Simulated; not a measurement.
# AgBr (Fm-3m): how robust is the cRPA U?

Aim: hold the target of a cRPA run on AgBr (Fm-3m) and move one thing at a time.

Calculated with an electronic-structure code; constrained RPA on PBE, plane waves, PAW.

Report form: the programs' logs are mostly left out.

The database entry behind the starting cell differs from later determinations by our own check (about 0.6 % short of the room-temperature cell), so it need not match the best structure at ambient conditions.

In doubt: RPA on norm-conserving files with a d shell is listed as unsure (step 6), so the values of those runs are not to be relied on.

### Step 1. Starting point

It takes space group Fm-3m (No. 225, cubic). Conventional cell: a = 5.740 Å, b = 5.740 Å, c = 5.740 Å, α = 90.00°, β = 90.00°, γ = 90.00°. Nearest to Ag lie 6 Br at 2.87 Å. Nearest to Br lie 6 Ag at 2.87 Å. Farther neighbours and most contacts between anions are not listed.

As a file:

```cif
data_structure
_symmetry_space_group_name_H-M 'Fm-3m'
_symmetry_Int_Tables_number 225
_cell_length_a 5.7403
_cell_length_b 5.7403
_cell_length_c 5.7403
_cell_angle_alpha 90.000
_cell_angle_beta 90.000
_cell_angle_gamma 90.000
_cell_volume 189.15
loop_
_atom_site_label
_atom_site_type_symbol
_atom_site_symmetry_multiplicity
_atom_site_Wyckoff_symbol
_atom_site_fract_x
_atom_site_fract_y
_atom_site_fract_z
_atom_site_occupancy
Ag1 Ag 4 a 0.00000 0.00000 0.00000 1
Br1 Br 4 b 0.50000 0.00000 0.00000 1
```

The cell and positions come from the Crystallography Open Database and are kept as given unless a step says otherwise. The default PAW set here is soft_2. Its files were made with PBE.

### Step 2. Base: Ag d + anion p, bands v8 to v1, 6×6×6 mesh, medium accuracy

Constrained RPA screens the interaction with every transition except those inside the target bands, which a later many-body model would treat itself.

input.yaml

```yaml
crystal:
  lattice:
    - [0.0, -2.87015, -2.87015]
    - [2.87015, 0.0, -2.87015]
    - [2.87015, -2.87015, 0.0]
  atoms:
    - { symbol: Ag, position: [0.0, 0.0, 0.0] }
    - { symbol: Br, position: [0.5, 0.5, 0.5] }
kpoints:
  mp_grid: { grid: [12, 12, 12] }
hamiltonian:
  xc: pbe
scf:
  occupations: { method: gaussian, width: 0.08 }
  n_extra_bands: 19
  max_iter: 150
output:
  crpa:
    kmesh: [6, 6, 6]
    target_bands: [v8, v1]
    projections: [{ species: Ag, l: d, shell: 4 }, { species: Br, l: p, shell: 4 }]
  local_orbitals:
    kmesh: [6, 6, 6]
    orbitals: [{ species: Ag, l: d, shell: 4 }, { species: Br, l: p, shell: 4 }]
    window: { bands: [v8, v1] }
    seedname: lo
```

Launch:

```sh
$ dft run input.yaml --threads 4 --pin off --max-ram 9216MiB --backend cpu --events-out ev --progress --plain --runs-dir out
```

Wall time 8.7 min (4 threads of Arm Neoverse V2, shared host); peak memory 0.61 GiB; 27 min of CPU time.

Numbers from this step:

```yaml
u: 5.876 eV
u_prime_inter_orbital: 4.782 eV
j: 0.5465 eV
bare_v: 18.68 eV
bare_j: 0.7115 eV
stated_bound_on_u: 0.01691 eV
u_over_bare_v: 0.3146
electrons_in_the_window: 16
head_of_the_constrained_inverse_dielectric_matrix: 0.1662
least_eigenvalue_of_the_projection_s_overlap: 0.7054
target_functions: 8
bands_in_the_sums: 26
r_m_s_miss_of_the_model_bands: 0.005033 eV
width_of_the_target_bands: 5.273 eV
weight_of_the_projected_orbitals_in_the_window: 0.9705
```

On the Ag d shell, screening brings the on-site interaction from 18.7 eV down to U = 5.88 eV.

### Step 3. Changed: 4×4×4 mesh

input.yaml, the sections that differ from step 2:

```yaml
output:
  crpa:
    kmesh: [4, 4, 4]
    target_bands: [v8, v1]
    projections: [{ species: Ag, l: d, shell: 4 }, { species: Br, l: p, shell: 4 }]
# crystal, kpoints, hamiltonian, scf: as in step 2
```

Elapsed: 65 s, on 4 threads; peak memory 0.51 GiB; 3.6 min of CPU time.

This step gave:

| Quantity | Value |
| --- | --- |
| U | 5.862 eV |
| U prime (inter-orbital) | 4.768 eV |
| J | 0.5469 eV |
| bare V | 18.69 eV |
| bare J | 0.7119 eV |
| stated bound on U | 0.01014 eV |
| U over bare V | 0.3136 |
| electrons in the window | 16 |
| head of the constrained inverse dielectric matrix | 0.1487 |
| least eigenvalue of the projection's overlap | 0.6876 |
| target functions | 8 |
| bands in the sums | 26 |
| width of the target bands | 5.273 eV |
| weight of the projected orbitals in the window | 0.9705 |

On the Ag d shell, screening brings the on-site interaction from 18.7 eV down to U = 5.86 eV.

### Step 4. Changed: 2×2×2 mesh

Edit input.yaml of step 3 so:

```diff
@@ -18,3 +18,3 @@
   crpa:
-    kmesh: [4, 4, 4]
+    kmesh: [2, 2, 2]
     target_bands: [v8, v1]
```

It took 5.4 s on 4 threads; peak memory 0.47 GiB; 18 s of CPU time.

This step gave:

- U: 5.792 eV
- U prime (inter-orbital): 4.687 eV
- J: 0.5514 eV
- bare V: 18.91 eV
- bare J: 0.7176 eV
- stated bound on U: 0.01435 eV
- U over bare V: 0.3063
- electrons in the window: 16
- head of the constrained inverse dielectric matrix: 0.07777
- least eigenvalue of the projection's overlap: 0.7196
- target functions: 8
- bands in the sums: 26
- width of the target bands: 5.273 eV
- weight of the projected orbitals in the window: 0.9705

On the Ag d shell, screening brings the on-site interaction from 18.9 eV down to U = 5.79 eV.

### Step 5. Changed: spin-orbit coupling, which the program doesn't serve

This step: constrained RPA on PBE with spin-orbit coupling, plane waves, PAW.

Edit input.yaml of step 4 so:

```diff
@@ -16,5 +16,8 @@
   max_iter: 150
+magnetization:
+  noncollinear: true
+  spin_orbit: true
 output:
   crpa:
-    kmesh: [2, 2, 2]
+    kmesh: [6, 6, 6]
     target_bands: [v8, v1]
```

The job ended after 0.02 s (4 threads; peak memory 0.032 GiB).

The program refused the input before any cycle.

The program's message: “Error: output.crpa with magnetization.noncollinear: true — the cRPA pipeline runs scalar-band solve channels only (unpolarised or collinear) — spinor oscillator elements are not implemented; use a col …”

The fault put into this input: spin-orbit coupling, which the program doesn't serve.

### Step 6. Changed: potentials

This step: constrained RPA on PBE, plane waves, norm-conserving pseudopotentials.

Edit input.yaml of step 5 so:

```diff
@@ -12,2 +12,3 @@
   xc: pbe
+  pseudopotentials: { kind: nc }
 scf:
@@ -16,5 +17,2 @@
   max_iter: 150
-magnetization:
-  noncollinear: true
-  spin_orbit: true
 output:
```

Wall time 16 min (4 threads); peak memory 1.1 GiB.

Numbers from this step:

* U: 5.872 eV
* U prime (inter-orbital): 4.783 eV
* J: 0.5443 eV
* bare V: 18.68 eV
* bare J: 0.7118 eV
* stated bound on U: 0.01706 eV
* U over bare V: 0.3144
* electrons in the window: 16
* head of the constrained inverse dielectric matrix: 0.1663
* least eigenvalue of the projection's overlap: 0.7048
* target functions: 8
* bands in the sums: 26
* width of the target bands: 5.271 eV
* weight of the projected orbitals in the window: 0.9711

On the Ag d shell, screening brings the on-site interaction from 18.7 eV down to U = 5.87 eV.

### Step 7. Side by side

Times are wall times on 4 threads of Arm Neoverse V2, shared host, good to a factor of about two.

```csv
run,bare V (eV),U (eV),J (eV),bound on U (eV),width (eV),time
target window,18.68,5.876,0.546,0.0169,5.27,8.7 min
4×4×4 mesh,18.69,5.862,0.547,0.0101,5.27,65 s
2×2×2 mesh,18.91,5.792,0.551,0.0144,5.27,5.4 s
potentials,18.68,5.872,0.544,0.0171,5.27,16 min
```

### Step 8. Outcome

| Quantity | Value |
| --- | --- |
| target window | U 5.88 eV, J 0.55 eV |
| 4×4×4 mesh | U 5.86 eV, J 0.55 eV |
| 2×2×2 mesh | U 5.79 eV, J 0.55 eV |
| potentials | U 5.87 eV, J 0.54 eV |

4×4×4 mesh moves U by −0.01 eV (within the solver's bounds, for the mean over orbitals) at 0.13 times the time. 2×2×2 mesh moves U by −0.08 eV at 0.010 times the time. Potentials moves U by −0.003 eV (within the solver's bounds, for the mean over orbitals). The printed bound covers the solver alone, not the mesh, and no denser mesh than the base was run. The parent state is non-magnetic and the interaction static (zero frequency); U depends on the window and the orbitals, so it belongs to this model alone. A window that holds the anion p bands defines a model with explicit ligands; its U belongs to that model and is not the U of DFT+U.

[Paths, hosts, dates, memory and timing lines, banners, echoed tables and standing remarks are left out of the program output.]

[Logs are printed without paths, hosts, clocks, repeated set-up lines and the standing remarks that a program may print on its own settings, such as how far it seeks lower states.]

[Runs of the session that timed out or met a known fault of the program may be left out.]

[Hosts, paths, dates, database ids (printed as entryN), source tags and the programs' standing remarks are cut or masked in the printed files.]
